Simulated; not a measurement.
# BiTeI (P3m1): G0W0 under other settings

Aim: change settings of a G0W0 run on BiTeI (P3m1) and see what moves.

Main program and level: unnamed code; G0W0 on LDA, plane waves, PAW; PAW set soft_1.

## Step 1: Starting point

The structure is trigonal, space group P3m1 (No. 156). The conventional cell has a = 4.339 Å, b = 4.339 Å, c = 6.854 Å, α = 90.00°, β = 90.00°, γ = 120.00°. Nearest to Bi lie 3 Te at 3.02 Å and 3 I at 3.25 Å. Nearest to Te lie 3 Bi at 3.02 Å. I has 3 Bi at 3.25 Å nearest. Farther neighbours and most contacts between anions are not listed.

Geometry: measured lattice cell, ions relaxed with LDA; the structure entry is the Materials Project's. The runs that relaxed it are not among those shown. Spin-orbit coupling is left out unless a step names it.

## Step 2: The base run: 6×6×2 mesh, 117 empty bands, screening to 60 eV, PAW set soft_1 files

Now the one-shot GW correction: screening in the RPA, then the self-energy of the levels asked for. This step takes PAW set soft_1 files.

Contents of input.yaml:

```yaml
crystal:
  lattice:
    - [4.3391, 0.0, 0.0]
    - [-2.16955, 3.757771, 0.0]
    - [0.0, 0.0, 6.854]
  atoms:
    - { symbol: Bi, position: [0.0, 0.0, 0.921036962] }
    - { symbol: Te, position: [0.6666666667, 0.3333333333, 0.6749445751] }
    - { symbol: I, position: [0.3333333333, 0.6666666667, 0.2233184529] }
kpoints:
  mp_grid: { grid: [6, 6, 2] }
hamiltonian:
  xc: lda
  pseudopotentials: { kind: paw, paw: { folder: soft_1 }, xc_functional: pbe }
scf:
  occupations: { method: fixed }
gw:
  n_empty_bands: 117
  ecut_chi: 60
  qp_bands: [v2, c2]
  qp_kpoints: band_edges
  screening: { model: contour_deformation }
```

Command:

```console
dft run input.yaml --threads 3 --pin off --max-ram 92160MiB --backend cuda --events-out ev --progress --plain --runs-dir out --devices 1 --max-vram 13GiB
```

Numbers of over 12 decimals in the logs are rounded to 6 here.

Log:

```text
GPUs: using 1 of 1 available (devices: 1).
Engine: dft, x86_64-unknown-linux-gnu
Pseudopotentials: kind: paw
Pseudopotential: Bi, paw, valence charge 15, recommended cutoff 420 eV (normal), soft_1/Bi.paw
Pseudopotential: Te, paw, valence charge 16, recommended cutoff 420 eV (normal), soft_1/Te.paw
Pseudopotential: I, paw, valence charge 17, recommended cutoff 420 eV (normal), soft_1/I.paw
Functional definition: SPW92
  exchange = slater_x
  correlation = pw_c
device memory: the entry about to start is reckoned to put 0.9 GiB on a device that reports 47.2 GiB free (of which the cap on the GPU budget leaves the run 13.0 GiB)
GPU FFT provider: cuFFT
GPU libraries: cuBLAS 13.8.2, cuFFT 12.4.0, cuSOLVER 12.3.4
Crystal: 3 atoms, lattice volume = 111.757 Å³
Basis set: ecut = 420 eV, 2213 PW (Γ)
Bands: 29, of which v1, the nominal top of the filled ones, is band 24 counted from 1 (23 counted from 0)
Symmetry: 6 space group operations
Space group: P3m1 (ITA 156), of the structure as read, at distance tolerance 4.8e-5 Å
k-points: 14 of 72 (time reversal used)
Non-local potential: Bi, projectors of the file, l = 0: 2, l = 1: 2, l = 2: 2, l = 3: 1
Non-local potential: Te, projectors of the file, l = 0: 2, l = 1: 2, l = 2: 2, l = 3: 1
Non-local potential: I, projectors of the file, l = 0: 2, l = 1: 2, l = 2: 2, l = 3: 1
PAW form: soft (Blöchl's): semilocal exchange-correlation on the pseudo side does not see the compensation charge
PAW frozen core: Bi, regenerated for the run's functional, and the local potential with it (the file was generated under x = pbe(κ = 0.804, μ = 0.219515), c = pbe(β = 0.066725))
PAW frozen core: Te, regenerated for the run's functional, and the local potential with it (the file was generated under x = pbe(κ = 0.804, μ = 0.219515), c = pbe(β = 0.066725))
PAW frozen core: I, regenerated for the run's functional, and the local potential with it (the file was generated under x = pbe(κ = 0.804, μ = 0.219515), c = pbe(β = 0.066725))
PAW one-centre angular grid: Bi, 590 points (default); XC on 64 Gauss nodes
PAW one-centre angular grid: Te, 590 points (default); XC on 64 Gauss nodes
PAW one-centre angular grid: I, 590 points (default); XC on 64 Gauss nodes
Initial density: superposition of atomic densities (chi_scale 0.1, normalization cell, long waves kept (reshape's long-wave potential 0.16 eV rms))
Initial wavefunctions: pseudopotential atomic-orbital guess
GPU buffer pool allocated for 43200 grid points (all kernels)
GPU transforms: local potential and band sums: pruned to the plane-wave sphere, on 30×30×45
Functional: x = slater, c = lda
SCF iter   1: F=—  HF=-26274.070321 eV  |F-HF|=—  |Δ(HF+E_count)|=         —  Δρ=4.55e-2  dr2=1.19e1  ethr=3.10e-3  ⟨swp⟩=5.0  Hψ=1507  notcnv=0  defer=33
[...]
E_vxc        = -346.279277  (∫ρ·V_xc dr)
  E_paw        = -19495.480939  (= ΣΔE_a)
  E_vpaw       = -1023.356887  (= ΣTr[D̂ρ^β])
  E_aug_tail   = -0.002174  (compensation charges beyond the density's cutoff)
  E_ewald      = -4603.092693
  E_core_change = 1.455012  (= ΣΔE_core)
  E_smearing   = -0.000000  (= −TS)
  E_closure    = 0.000000  (closes the sum)
  Σ components = -26272.032416   (vs F -26272.032416, Δ=0.00e0)
--- Band table (eV; the first three rows and the last of 14) ---
  k-point 0: bands = [... 20 lower, 5.7107, 6.1986, 6.1986, 6.2768, 8.6019, 9.1446, 9.1446, 12.9342, ... 1 higher]
  k-point 1: bands = [... 20 lower, 5.6066, 6.4222, 6.4222, 7.0369, 8.1500, 8.8585, 8.8585, 12.4898, ... 1 higher]
  k-point 2: bands = [... 20 lower, 5.1611, 6.3202, 6.3578, 6.8144, 8.6730, 9.3528, 9.3669, 12.4868, ... 1 higher]
  k-point 13: bands = [... 20 lower, 3.3696, 6.0458, 6.2733, 6.6020, 8.9993, 9.4981, 9.9593, 13.6489, ... 1 higher]
--- G₀W₀: contour deformation, 7 samples at zero and on the imaginary axis and 1 off it, 72 q-points, 117 empty bands' worth ---
  eigenvalues of the whole cell's RPA ε∞ on this k-mesh (on a slab, of 1 + 4πα/V) = 9.5686, 13.9931, 13.9931; static W/v taken at q = 0 is 0.087101
  bands read: the sum over 141 bands ends inside a degenerate multiplet in 1 slot, whose members it reads at an even weight; the widest, k=0: bands 141 to 142 (counted from 1) at 1/2 each
  gw.qp_kpoints: band_edges: 10 of 14 stored k-points solved, in 1 pass; an edge of the gap read off the rows below is read off those points alone
    valence top: of the k-points left out ik 8 came nearest to being solved in a further pass, in band 24 (counted from 1, as in the quasiparticle table): it holds the edge there only if its correction is more favourable than any solved in that band by at least 0.525 eV; those differ by 0.231 eV
    conduction bottom: of the k-points left out ik 8 came nearest to being solved in a further pass, in band 25 (counted from 1, as in the quasiparticle table): it holds the edge there only if its correction is more favourable than any solved in that band by at least 1.171 eV; those differ by 0.103 eV
    ik  band        ε_KS         Σx   Σc(E_QP)       V_xc       Z   E_QP_lin       E_QP  E_QP is
     0    23      6.1986   -15.9976     1.5905   -14.4373  0.7412     6.2287     6.2287  root
     0    24      6.2768   -15.4070     1.4045   -14.1244  0.7396     6.3983     6.3987  root
     0    25      8.6019    -9.8110    -3.0015   -13.4107  0.7668     9.2067     9.2001  root
     0    26      9.1446   -10.3296    -3.0780   -14.0489  0.7565     9.7952     9.7858  root
     1    23      6.4222   -16.2686     1.5570   -14.7430  0.7452     6.4535     6.4536  root
     1    24      7.0369   -15.1195     0.6783   -14.6499  0.7574     7.2450     7.2456  root
     1    25      8.1500   -10.0289    -2.8349   -13.4855  0.7757     8.7778     8.7717  root
     1    26      8.8585   -10.0693    -2.9286   -13.6141  0.7627     9.4819     9.4746  root
[...]
13    23      6.2733   -16.3692     1.8513   -14.5103  0.7359     6.2656     6.2656  root
    13    24      6.6020   -16.3530     1.4828   -14.9575  0.7467     6.6891     6.6893  root
    13    25      8.9993    -8.9079    -3.1973   -12.6878  0.7660     9.5885     9.5818  root
    13    26      9.4981    -9.1231    -3.4282   -13.1968  0.7602    10.1537    10.1435  root
[key lines of the parts left out:]
SCF converged after 8 iterations
Free energy (F): -26272.032416 eV
Fermi energy:    7.036900 eV
```

It took 13 s on 1 × NVIDIA H100 80GB HBM3 (shared by 6 runs) with 3 threads of AMD EPYC 7R13 (Zen 3), shared host; peak memory 1.2 GiB; 14 s of CPU time.

This step gave:

```yaml
bands_summed: 141
rpa_eps_infinity_on_this_mesh_eigenvalues: 9.569, 13.99, 13.99
plane_waves_in_the_screening_matrix: 111
q_points_in_the_mesh: 72
g0w0_gap_on_the_mesh: 1.526 eV
k_of_the_valence_top: 0, 0, -0.5
k_of_the_conduction_bottom: 0, 0, -0.5
starting_gap_on_the_mesh: 1.113 eV
z_at_the_valence_top: 0.7574
z_at_the_conduction_bottom: 0.7757
least_direct_g0w0_gap_on_the_computed_points: 1.526 eV
```

The gap on the mesh goes from 1.11 eV to 1.53 eV, a correction of +0.41 eV. Between the two edge states, bare exchange in place of the xc potential would open the gap by 3.93 eV, and correlation takes back 3.51 eV.

## Step 3: Variant: static remainder

This step: G0W0 on LDA, plane waves, norm-conserving pseudopotentials.

input.yaml, the sections that differ from step 2:

```yaml
hamiltonian:
  xc: lda
  pseudopotentials: { kind: nc }
gw:
  n_empty_bands: 117
  ecut_chi: 100
  qp_bands: [v2, c2]
  qp_kpoints: band_edges
  screening: { model: contour_deformation }
  static_remainder: true
# crystal, kpoints, scf: as in step 2
```

Log:

```text
Warning: gw takes pair_densities: pseudo, which can misplace gaps by tens of per cent, since gw.static_remainder lacks the terms of the atoms
GPUs: using 1 of 1 available (devices: 1).
[...]
GPU FFT provider: cuFFT
GPU libraries: cuBLAS 13.8.2, cuFFT 12.4.0, cuSOLVER 12.3.4
Crystal: 3 atoms, lattice volume = 111.757 Å³
Basis set: ecut = 1120 eV, 9523 PW (Γ)
Bands: 23, of which v1, the nominal top of the filled ones, is band 19 counted from 1 (18 counted from 0)
Symmetry: 6 space group operations
[...]
k-points: 14 of 72 (time reversal used)
[...]
GPU buffer pool allocated for 172800 grid points (all kernels)
[...]
SCF iter   1: F=—  HF=-5423.331565 eV  |F-HF|=—  |Δ(HF+E_count)|=         —  Δρ=2.25e-2  dr2=2.35e0  ethr=3.10e-3  ⟨swp⟩=5.1  Hψ=1255  notcnv=0  defer=20
[...]
SCF iter   8: F=-5422.841380 eV  HF=-5422.841380 eV  |F-HF|=1.26e-8  |Δ(HF+E_count)|=   4.47e-8  Δρ=5.19e-6  dr2=2.19e-8  ethr=2.63e-10  ⟨swp⟩=7.7  Hψ=1515  notcnv=0
SCF 1 converged in 8 iterations: F = -5422.841380 eV  dr2 = 2.19e-8
[...]
NSCF: frozen V_eff on 14 k-points, pencils in batches of 32, up to order 92
[...]
NSCF: frozen V_eff on 14 k-points
G₀W₀ screening: q 1/14
[... further progress lines ...]
SCF converged after 8 iterations
Free energy (F): -5422.841380 eV
[...]
Internal energy: -5422.841380 eV  (E = F + TS)
E sigma→0 (E₀):  -5422.841380 eV
Fermi energy:    6.399120 eV
[...]
--- Band table (eV; the first three rows and the last of 14) ---
  k-point 0: bands = [... 15 lower, 5.0732, 5.5629, 5.5629, 5.6440, 7.9587, 8.5027, 8.5027, 12.3007]
  k-point 1: bands = [... 15 lower, 4.9693, 5.7865, 5.7865, 6.3991, 7.5083, 8.2168, 8.2168, 11.8572]
  k-point 2: bands = [... 15 lower, 4.5241, 5.6857, 5.7220, 6.1798, 8.0299, 8.7084, 8.7241, 11.8542]
  k-point 13: bands = [... 15 lower, 2.7336, 5.4112, 5.6421, 5.9668, 8.3579, 8.8509, 9.3147, 13.0157]
[...]
static-remainder magnitude (band-truncation diagnostic): 0.6166 eV
[...]
0    18      5.5629   -14.3173     1.7097   -11.9446  0.7372     4.8881     4.8998  root
     0    19      5.6440   -14.0423     1.6533   -11.7466  0.7359     4.9904     5.0017  root
     0    20      7.9587    -8.1770    -2.8994   -10.9729  0.7631     7.8554     7.8552  root
     0    21      8.5027    -8.9568    -2.8018   -11.6016  0.7527     8.3461     8.3457  root
     1    18      5.7865   -14.2353     1.5977   -11.9783  0.7408     5.1165     5.1273  root
     1    19      6.3991   -13.3290     0.6988   -12.0160  0.7534     5.7781     5.7850  root
     1    20      7.5083    -8.4062    -2.6805   -10.9511  0.7720     7.3730     7.3727  root
     1    21      8.2168    -8.8453    -2.6516   -11.3589  0.7593     8.0790     8.0787  root
[...]
13    18      5.6421   -14.3011     1.8848   -11.7378  0.7313     4.9504     4.9637  root
    13    19      5.9668   -14.0626     1.4565   -11.9089  0.7417     5.2577     5.2696  root
    13    20      8.3579    -7.5246    -3.0332   -10.4994  0.7627     8.2995     8.2994  root
    13    21      8.8509    -7.9229    -3.2151   -11.0326  0.7567     8.7456     8.7453  root
```

Run time: 22 s. Hardware: 1 × NVIDIA H100 80GB HBM3 (shared by 6 runs) with 3 threads; peak memory 1.5 GiB; 28 s of CPU time.

Against the base:

| setting | base | variant |
| --- | --- | --- |
| files | PAW set soft_1 | norm-conserving |
| screening cutoff (eV) | 60 | 100 |
| static remainder | - | true |

| quantity | variant | base |
| --- | --- | --- |
| starting gap on the mesh | 1.109 | 1.113 |
| G0W0 gap on the mesh | 1.588 | 1.526 |
| least direct G0W0 gap on the computed points | 1.588 | 1.526 |
| Z at the valence top | 0.753 | 0.757 |
| Z at the conduction bottom | 0.772 | 0.776 |

## Step 4: Outcome

```
base             : 1.53 eV, 13 s
static remainder : 1.59 eV, 22 s
```

What this shows: Static remainder: the gap moves by +0.06 eV (the plane-wave cutoff goes from 420 to 1120 eV); such settings are too crude to quote. The variant differs from the base in files, screening cutoff and static remainder together, so the change can't be laid to one of them. This option needs pseudo pair densities, which the log warns can misplace gaps. All runs here use a coarse mesh and modest cutoffs; they test settings and are not final values. The 6×6×2 mesh is coarse for this cell (its supercell is 14 Å along the shortest edge). The RPA ε∞ on it, from the LDA start, is 9.57 and 13.99; such meshes misread the long-range screening, most where the gap is narrow. Where an edge is built on 6p states of lead, bismuth or thallium, scalar-relativistic gaps usually stand too wide, by a few tenths to over one eV. The many-body steps are scalar-relativistic: spin-orbit coupling is not in them.

[Paths, hosts, dates, memory and timing lines, banners, echoed tables and standing remarks are left out of the program output.]

[Logs are printed without paths, hosts, clocks, repeated set-up lines and the standing remarks that a program may print on its own settings, such as how far it seeks lower states.]

[Runs of the session that timed out or met a known fault of the program may be left out.]

[Cells called generated may have been cut or substituted from an entry of the Crystallography Open Database or the Materials Project.]

[Hosts, paths, dates, database ids (printed as entryN), source tags and the programs' standing remarks are cut or masked in the printed files.]
